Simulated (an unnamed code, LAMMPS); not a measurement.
## Relaxing glassy 75Sc2O3-25SiO2 (mol %) (72 atoms)

Wanted: the relaxed structure of glassy 75Sc2O3-25SiO2 (mol %) (72 atoms) and its electronic structure.

Program: the unnamed code. Level of theory: Kohn-Sham DFT, PBE, PAW (set soft_2), plane waves. Results are calculated unless marked as measured.

## Step 1: The structure

The cell holds 72 atoms: 24 Sc, 4 Si and 44 O. Cell: a = 9.736 Å, b = 9.736 Å, c = 9.736 Å, α = 90.0°, β = 90.0°, γ = 90.0°. 72 atoms (24 Sc, 4 Si, 44 O) placed at random at 3.36 g/cm³, melted at 4000 K for 10 ps at fixed volume with the Morse and Coulomb pair potential with partial charges (Pedone, Malavasi, Menziani, Cormack and Segre, J. Phys. Chem. B 110, 11780 (2006)). Quenched from 4000 K to 300 K at 5 K/ps and fixed volume, held 10 ps at zero pressure.

Before any run, some limits are plain. The quench rate of 5 K/ps far exceeds what a furnace or splat quench reaches, so expect more defects and frozen-in strain than in a real sample. The network of bonds at the start is that of the classical potential that made the cell. Sampling is at Γ alone, for a cell whose shortest periodic width is 10 Å.

## Step 2: Single point at the start

A single point comes first, to see the forces before anything moves.

input.yaml

```yaml
crystal:
  lattice:
    - [9.73579, 0.0, 0.0]
    - [0.0, 9.73579, 0.0]
    - [0.0, 0.0, 9.73579]
  atoms:
    - { symbol: Sc, position: [0.27496, 0.62585, 0.14846] }
    - { symbol: Sc, position: [0.83903, 0.95867, 0.98219] }
    - { symbol: Sc, position: [0.83659, 0.67037, 0.439] }
    - { symbol: Sc, position: [0.04166, 0.19325, 0.04556] }
    [... 62 atom lines left out ...]
    - { symbol: O, position: [0.99685, 0.20101, 0.44134] }
    - { symbol: O, position: [0.0034, 0.97709, 0.59336] }
    - { symbol: O, position: [0.42378, 0.78049, 0.20541] }
    - { symbol: O, position: [0.0648, 0.71641, 0.16783] }
    - { symbol: O, position: [0.50324, 0.6144, 0.96637] }
    - { symbol: O, position: [0.46295, 0.10095, 0.27611] }
kpoints:
  mp_grid: { grid: [1, 1, 1] }
hamiltonian:
  xc: pbe
scf:
  occupations: { method: fixed }
output:
  forces: true
  stress: true
  populations: intrinsic
  dos:
    method: { smearing: { sigma: 0.1 } }
    de: 0.1
    projected: { site_lists: { O: [O], Sc: [Sc], Si: [Si] } }
  eigenvalues: true
```

Started as:

```
$ dft run input.yaml --threads 4 --pin off --max-ram 8192MiB --backend cpu --events-out ev --progress --plain --runs-dir out
```

Run time: 16 s. Hardware: 4 threads of Arm Neoverse V1, shared host; peak memory 1.2 GiB.

The run gave:

```
free energy                                      : -78893.0055 eV
free energy per atom                             : -1095.7362 eV/atom
SCF cycles                                       : 10
pressure                                         : -0.8682 GPa
r.m.s. force component                           : 1.017 eV/Å
longest force                                    : 5.8 eV/Å
Fermi energy                                     : 7.028 eV
gap (highest filled to lowest empty level) : 3.26 eV
```

The r.m.s. force component of 1.0 eV/Å and the pressure of -0.87 GPa set the starting point.

Neighbours are counted within 2.76 Å (O-Sc), 2.12 Å (O-Si).

Length of the force by element and coordination:

| element | coordination | atoms | mean length of the force (eV/Å) | spread | least | most |
| --- | --- | --- | --- | --- | --- | --- |
| O | all | 44 | 1.38 | 1.13 | 0.210 | 5.8 |
| O | 2 | 1 | 3.57 | 0 | 3.57 | 3.57 |
| O | 3 | 27 | 1.55 | 1.29 | 0.210 | 5.8 |
| O | 4 | 15 | 0.938 | 0.370 | 0.316 | 1.63 |
| O | 5 | 1 | 1.13 | 0 | 1.13 | 1.13 |
| Sc | all | 24 | 1.19 | 0.519 | 0.21 | 2.82 |
| Sc | 4 | 1 | 1.05 | 0 | 1.05 | 1.05 |
| Sc | 5 | 11 | 0.970 | 0.350 | 0.21 | 1.43 |
| Sc | 6 | 11 | 1.42 | 0.599 | 0.356 | 2.82 |
| Sc | 7 | 1 | 1.05 | 0 | 1.05 | 1.05 |
| Si | all | 4 | 3.11 | 1.08 | 1.95 | 4.53 |

## Step 3: Relaxation

The atoms are relaxed in the fixed cell, aiming at the force tolerance of the input.

input.yaml, the sections that differ from step 2:

```yaml
output:
  forces: true
relax:
  f_tol: 0.05
  max_steps: 200
# crystal, kpoints, hamiltonian, scf: as in step 2
```

Elapsed: 57 s, on 4 threads; peak memory 1.2 GiB.

Step by step:

| step | energy less that of the first step (eV) | largest force component (eV/Å) |
| --- | --- | --- |
| 1 | 0.0000 | 4.7757 |
| 2 | -3.0614 | 2.7765 |
| 3 | -4.0751 | 1.2927 |
| 4 | -4.5641 | 0.5068 |
| 5 | -4.6929 | 0.4032 |
| 6 | -4.7179 | 0.2875 |
| 7 | -4.7553 | 0.0363 |
| 8 | -4.7553 | 0.0365 |

The atoms that moved most (Å):

| atom | dx | dy | dz | length |
| --- | --- | --- | --- | --- |
| O37 | -0.004 | -0.121 | 0.723 | 0.733 |
| O65 | 0.135 | 0.428 | 0.103 | 0.460 |
| O71 | -0.157 | 0.057 | 0.345 | 0.383 |
| Sc1 | 0.265 | -0.005 | -0.175 | 0.317 |
| O48 | 0.256 | 0.049 | -0.155 | 0.303 |
| O49 | -0.022 | -0.236 | -0.162 | 0.287 |
| O42 | -0.024 | 0.273 | 0.071 | 0.283 |
| Sc6 | -0.115 | 0.170 | -0.185 | 0.276 |

The relaxation changed the energy by -66.0 meV/atom, and atoms moved by 0.21 Å r.m.s., 0.73 Å at most.

## Step 4: Local order after relaxation

Bonds before and after, by the cutoffs listed below:

| pair | bonds before | bonds after | mean before (Å) | mean after (Å) | spread before (Å) | spread after (Å) |
| --- | --- | --- | --- | --- | --- | --- |
| O-Sc | 132 | 135 | 2.149 | 2.145 | 0.125 | 0.139 |
| O-Si | 16 | 16 | 1.615 | 1.652 | 0.067 | 0.024 |

Density 3.41 g/cm³, 12.82 Å³ an atom.

g(r), total and by pair (bins of 0.2 Å):

| r (Å) | total | O-O | O-Sc | O-Si | Sc-Sc | Sc-Si | Si-Si |
| --- | --- | --- | --- | --- | --- | --- | --- |
| 1.50 | 0.06 | 0.00 | 0.00 | 0.84 | 0.00 | 0.00 | 0.00 |
| 1.70 | 0.79 | 0.00 | 0.00 | 11.50 | 0.00 | 0.00 | 0.00 |
| 1.90 | 0.52 | 0.00 | 1.26 | 0.00 | 0.00 | 0.00 | 0.00 |
| 2.10 | 2.76 | 0.00 | 6.79 | 0.00 | 0.00 | 0.00 | 0.00 |
| 2.30 | 0.75 | 0.00 | 1.85 | 0.00 | 0.00 | 0.00 | 0.00 |
| 2.50 | 0.33 | 0.58 | 0.28 | 0.00 | 0.00 | 0.00 | 0.00 |
| 2.70 | 1.06 | 2.67 | 0.14 | 0.00 | 0.00 | 0.00 | 0.00 |
| 2.90 | 0.76 | 1.86 | 0.04 | 0.00 | 0.14 | 0.88 | 0.00 |
| 3.10 | 1.00 | 1.84 | 0.15 | 0.22 | 1.98 | 0.42 | 0.00 |
| 3.30 | 1.27 | 1.47 | 0.42 | 0.96 | 2.56 | 5.25 | 0.00 |
| 3.50 | 1.13 | 0.96 | 0.69 | 1.37 | 2.62 | 2.83 | 0.00 |
| 3.70 | 1.08 | 0.70 | 1.09 | 1.65 | 2.16 | 0.57 | 0.00 |
| 3.90 | 0.94 | 0.65 | 1.23 | 0.69 | 1.08 | 0.50 | 2.98 |
| 4.10 | 0.88 | 0.74 | 1.01 | 1.48 | 0.84 | 0.00 | 0.00 |
| 4.30 | 0.95 | 0.88 | 1.08 | 1.49 | 0.42 | 0.62 | 2.46 |
| 4.50 | 1.18 | 0.58 | 1.87 | 1.35 | 0.51 | 1.52 | 0.00 |
| 4.70 | 1.07 | 0.79 | 1.50 | 1.33 | 0.46 | 0.69 | 0.00 |

Bonds by pair of elements; cutoffs follow the first minimum of g(r), held within bounds set by covalent radii, and pairs that aren't listed don't count as bonded:

| pair A-B | cutoff (Å) | bonds | mean length (Å) | spread (Å) | shortest (Å) | B about A | A about B |
| --- | --- | --- | --- | --- | --- | --- | --- |
| O-Sc | 2.76 | 135 | 2.15 | 0.139 | 1.93 | 3.07 | 5.62 |
| O-Si | 2.08 | 16 | 1.65 | 0.024 | 1.60 | 0.364 | 4 |

How many atoms have how many bonded neighbours:

| element | mean | 2 | 3 | 4 | 5 | 6 | 7 |
| --- | --- | --- | --- | --- | --- | --- | --- |
| O | 3.43 | 1 | 24 | 18 | 1 | 0 | 0 |
| Sc | 5.62 | 0 | 0 | 1 | 9 | 12 | 2 |
| Si | 4 | 0 | 0 | 4 | 0 | 0 | 0 |

Bond angles (no mean is given where the spread exceeds 20°):

| angle | count | mean (°) | spread (°) |
| --- | --- | --- | --- |
| O-Sc-O | 318 | - | - |
| Sc-O-Sc | 159 | 110 | 17.9 |
| Sc-O-Si | 32 | 124 | 17 |
| O-Si-O | 24 | 109 | 5.9 |

Bond length by coordination (bonds to H left out):

| element | coordination | atoms | mean bond length (Å) |
| --- | --- | --- | --- |
| O | 2 | 1 | 1.80 |
| O | 3 | 24 | 2.02 |
| O | 4 | 18 | 2.17 |
| O | 5 | 1 | 2.25 |
| Sc | 4 | 1 | 2.04 |
| Sc | 5 | 9 | 2.09 |
| Sc | 6 | 12 | 2.16 |
| Sc | 7 | 2 | 2.25 |

First main peaks of g(r), for some of the pairs, lie near 2.8 Å (O-O), 2.1 Å (O-Sc), 1.6 Å (O-Si) and 3.3 Å (Sc-Si). With the cutoffs above, 55 % of O atoms have 3, 50 % of Sc atoms have 6 and all Si atoms have 4 bonded neighbours.

## Step 5: Single point at the relaxed geometry

One more single point at the end of the walk gives the fuller output and checks the residual forces.

input.yaml

```yaml
crystal:
  lattice:
    - [9.73579, 0.0, 0.0]
    - [0.0, 9.73579, 0.0]
    - [0.0, 0.0, 9.73579]
  atoms:
    - { symbol: Sc, position: [0.30214, 0.6253, 0.13051] }
    - { symbol: Sc, position: [0.84086, 0.94958, 0.98473] }
    - { symbol: Sc, position: [0.83808, 0.67511, 0.43008] }
    - { symbol: Sc, position: [0.04302, 0.19721, 0.04529] }
    [... 62 atom lines left out ...]
    - { symbol: O, position: [0.98447, 0.20397, 0.45039] }
    - { symbol: O, position: [0.00428, 0.97332, 0.59411] }
    - { symbol: O, position: [0.42019, 0.79847, 0.19882] }
    - { symbol: O, position: [0.0915, 0.72147, 0.16676] }
    - { symbol: O, position: [0.4871, 0.62025, 0.00178] }
    - { symbol: O, position: [0.44914, 0.10464, 0.26462] }
kpoints:
  mp_grid: { grid: [1, 1, 1] }
hamiltonian:
  xc: pbe
scf:
  occupations: { method: fixed }
output:
  forces: true
  stress: true
  populations: true
  dos:
    method: { smearing: { sigma: 0.15 } }
    de: 0.1
    projected: { site_lists: { O: [O], Sc: [Sc], Si: [Si] } }
  eigenvalues: true
  write_density: true
  write_potential: true
  volumetric_format: npy
  elf: true
```

Run time: 16 s. Hardware: 4 threads; peak memory 1.2 GiB.

Numbers from this run:

```yaml
free_energy: -78897.7608 eV
free_energy_per_atom: -1095.8022 eV/atom
scf_cycles: 10
pressure: -1.227 GPa
r_m_s_force_component: 0.01381 eV/Å
longest_force: 0.05208 eV/Å
fermi_energy: 6.894 eV
spacing_of_highest_filled_and_lowest_empty_level: 3.698 eV
spilling_of_the_projection: 0.004564
```

Löwdin charges by element and coordination (they lack the spilled electrons, 0.034 e an atom on average):

| element | coordination | atoms | mean charge (e) | spread | least | most |
| --- | --- | --- | --- | --- | --- | --- |
| O | all | 44 | -0.748 | 0.0351 | -0.818 | -0.655 |
| O | 2 | 1 | -0.779 | 0 | -0.779 | -0.779 |
| O | 3 | 24 | -0.751 | 0.044 | -0.818 | -0.655 |
| O | 4 | 18 | -0.742 | 0.0176 | -0.774 | -0.705 |
| O | 5 | 1 | -0.762 | 0 | -0.762 | -0.762 |
| Sc | all | 24 | 1.21 | 0.0394 | 1.14 | 1.29 |
| Sc | 4 | 1 | 1.21 | 0 | 1.21 | 1.21 |
| Sc | 5 | 9 | 1.22 | 0.0431 | 1.15 | 1.29 |
| Sc | 6 | 12 | 1.20 | 0.0344 | 1.14 | 1.26 |
| Sc | 7 | 2 | 1.21 | 0.0461 | 1.17 | 1.26 |
| Si | all | 4 | 1.61 | 0.0147 | 1.59 | 1.63 |

States in the cell by windows of 1 eV, zero at the Fermi level; the larger projections on atomic orbitals stand beside the total:

| from (eV) | to (eV) | total | O p | Sc d | O s |
| --- | --- | --- | --- | --- | --- |
| -18 | -17 | 12.1 | 0.1 | 0.4 | 9.6 |
| -17 | -16 | 24.8 | 0.1 | 1.2 | 19.9 |
| -16 | -15 | 41.0 | 0.1 | 3.1 | 34.8 |
| -15 | -14 | 2.0 | 0.0 | 0.1 | 1.8 |
| -14 | -7 | 0.0 | 0.0 | 0.0 | 0.0 |
| -7 | -6 | 7.9 | 5.1 | 0.4 | 0.9 |
| -6 | -5 | 0.1 | 0.1 | 0.0 | 0.0 |
| -5 | -4 | 23.1 | 17.2 | 1.9 | 0.5 |
| -4 | -3 | 37.4 | 29.2 | 5.6 | 0.3 |
| -3 | -2 | 71.4 | 57.3 | 10.9 | 0.3 |
| -2 | -1 | 72.5 | 62.0 | 8.2 | 0.3 |
| -1 | 0 | 48.4 | 44.3 | 2.9 | 0.2 |
| 0 | 1 | 3.2 | 3.0 | 0.2 | 0.0 |
| 1 | 3 | 0.0 | 0.0 | 0.0 | 0.0 |
| 3 | 4 | 6.4 | 0.4 | 5.4 | 0.1 |
| 4 | 5 | 58.0 | 4.2 | 50.2 | 0.8 |

With fixed occupations the program's Fermi level is the highest filled level; weight inside the gap is the broadening of levels at its edges.

Between -26 and -18 eV lie 52 more states.

The stored curve holds about 396 of the 544 electrons; the rest, give or take the few that broadening carries across the Fermi level, lie in deeper levels below its range.

The levels nearest the highest filled one (over half full), pooled over k-points and spins:

| level less the highest filled one (eV) | occupation |
| --- | --- |
| -0.442 | 2 |
| -0.381 | 2 |
| -0.182 | 2 |
| -0.0638 | 2 |
| -0.0389 | 2 |
| 0 | 2 |
| 3.70 | 0 |
| 3.88 | 0 |
| 3.92 | 0 |
| 4.02 | 0 |
| 4.07 | 0 |
| 4.09 | 0 |

Mean Löwdin charges: O -0.75, Sc +1.21, Si +1.61 e (they miss 0.46 % of the electrons, so they add up to more than the cell's charge). The largest share in the top eV of filled states is O p (92 % of the projected weight), and in the lowest eV of empty states Sc d (88 % of the projected weight).

Runs without a result: hamiltonian.hubbard.double_counting = "amf", hamiltonian.hubbard.sites = [{"species": "Sc", "l": "d", "u_eff": 3.0}] and total_charge = -1 (refused).

1 further run on a deliberately doubtful input is not shown.

## Step 6: Results

```
energy change in the relaxation                  : -66.05 meV/atom
r.m.s. displacement                              : 0.208 Å
largest displacement                             : 0.733 Å
free energy per atom                             : -1095.8022 eV/atom
pressure                                         : -1.227 GPa
r.m.s. force component                           : 0.01381 eV/Å
gap (highest filled to lowest empty level) : 3.698 eV
wall time of the 3 DFT runs                      : 90 s
```

**Reading.** Relaxation lowers the energy by 66.0 meV/atom and moves atoms by 0.21 Å r.m.s.; the r.m.s. force component goes from 1.0 to 0.014 eV/Å, the pressure goes from -0.87 to -1.2 GPa, and the gap from 3.26 to 3.70 eV. By the final cutoffs 1 of 148 bonded pairs parted and 4 joined. First to last step the energy falls by 4.755 eV; the largest move, 0.73 Å, is that of O37. The O-Si bonds change most in mean length: from 1.615 Å (spread 0.067) to 1.652 Å (spread 0.024). With the cutoffs above, 55 % of O atoms have 3, 50 % of Sc atoms have 6 and all Si atoms have 4 bonded neighbours. Between filled and empty levels lie 3.70 eV (at Γ alone); a semilocal functional tends to put such gaps too low. In a disordered cell it changes from sample to sample, and tail or defect levels can set it.

What to keep in mind: The starting topology of bonds comes from the classical model; in DFT 1 of its 148 bonded pairs passed out of the cutoffs and 4 came within them.

[Logs are printed without paths, hosts, clocks, repeated set-up lines and the standing remarks that a program may print on its own settings, such as how far it seeks lower states.]

[Hosts, paths, dates, database ids (printed as entryN), source tags and the programs' standing remarks are cut or masked in the printed files.]
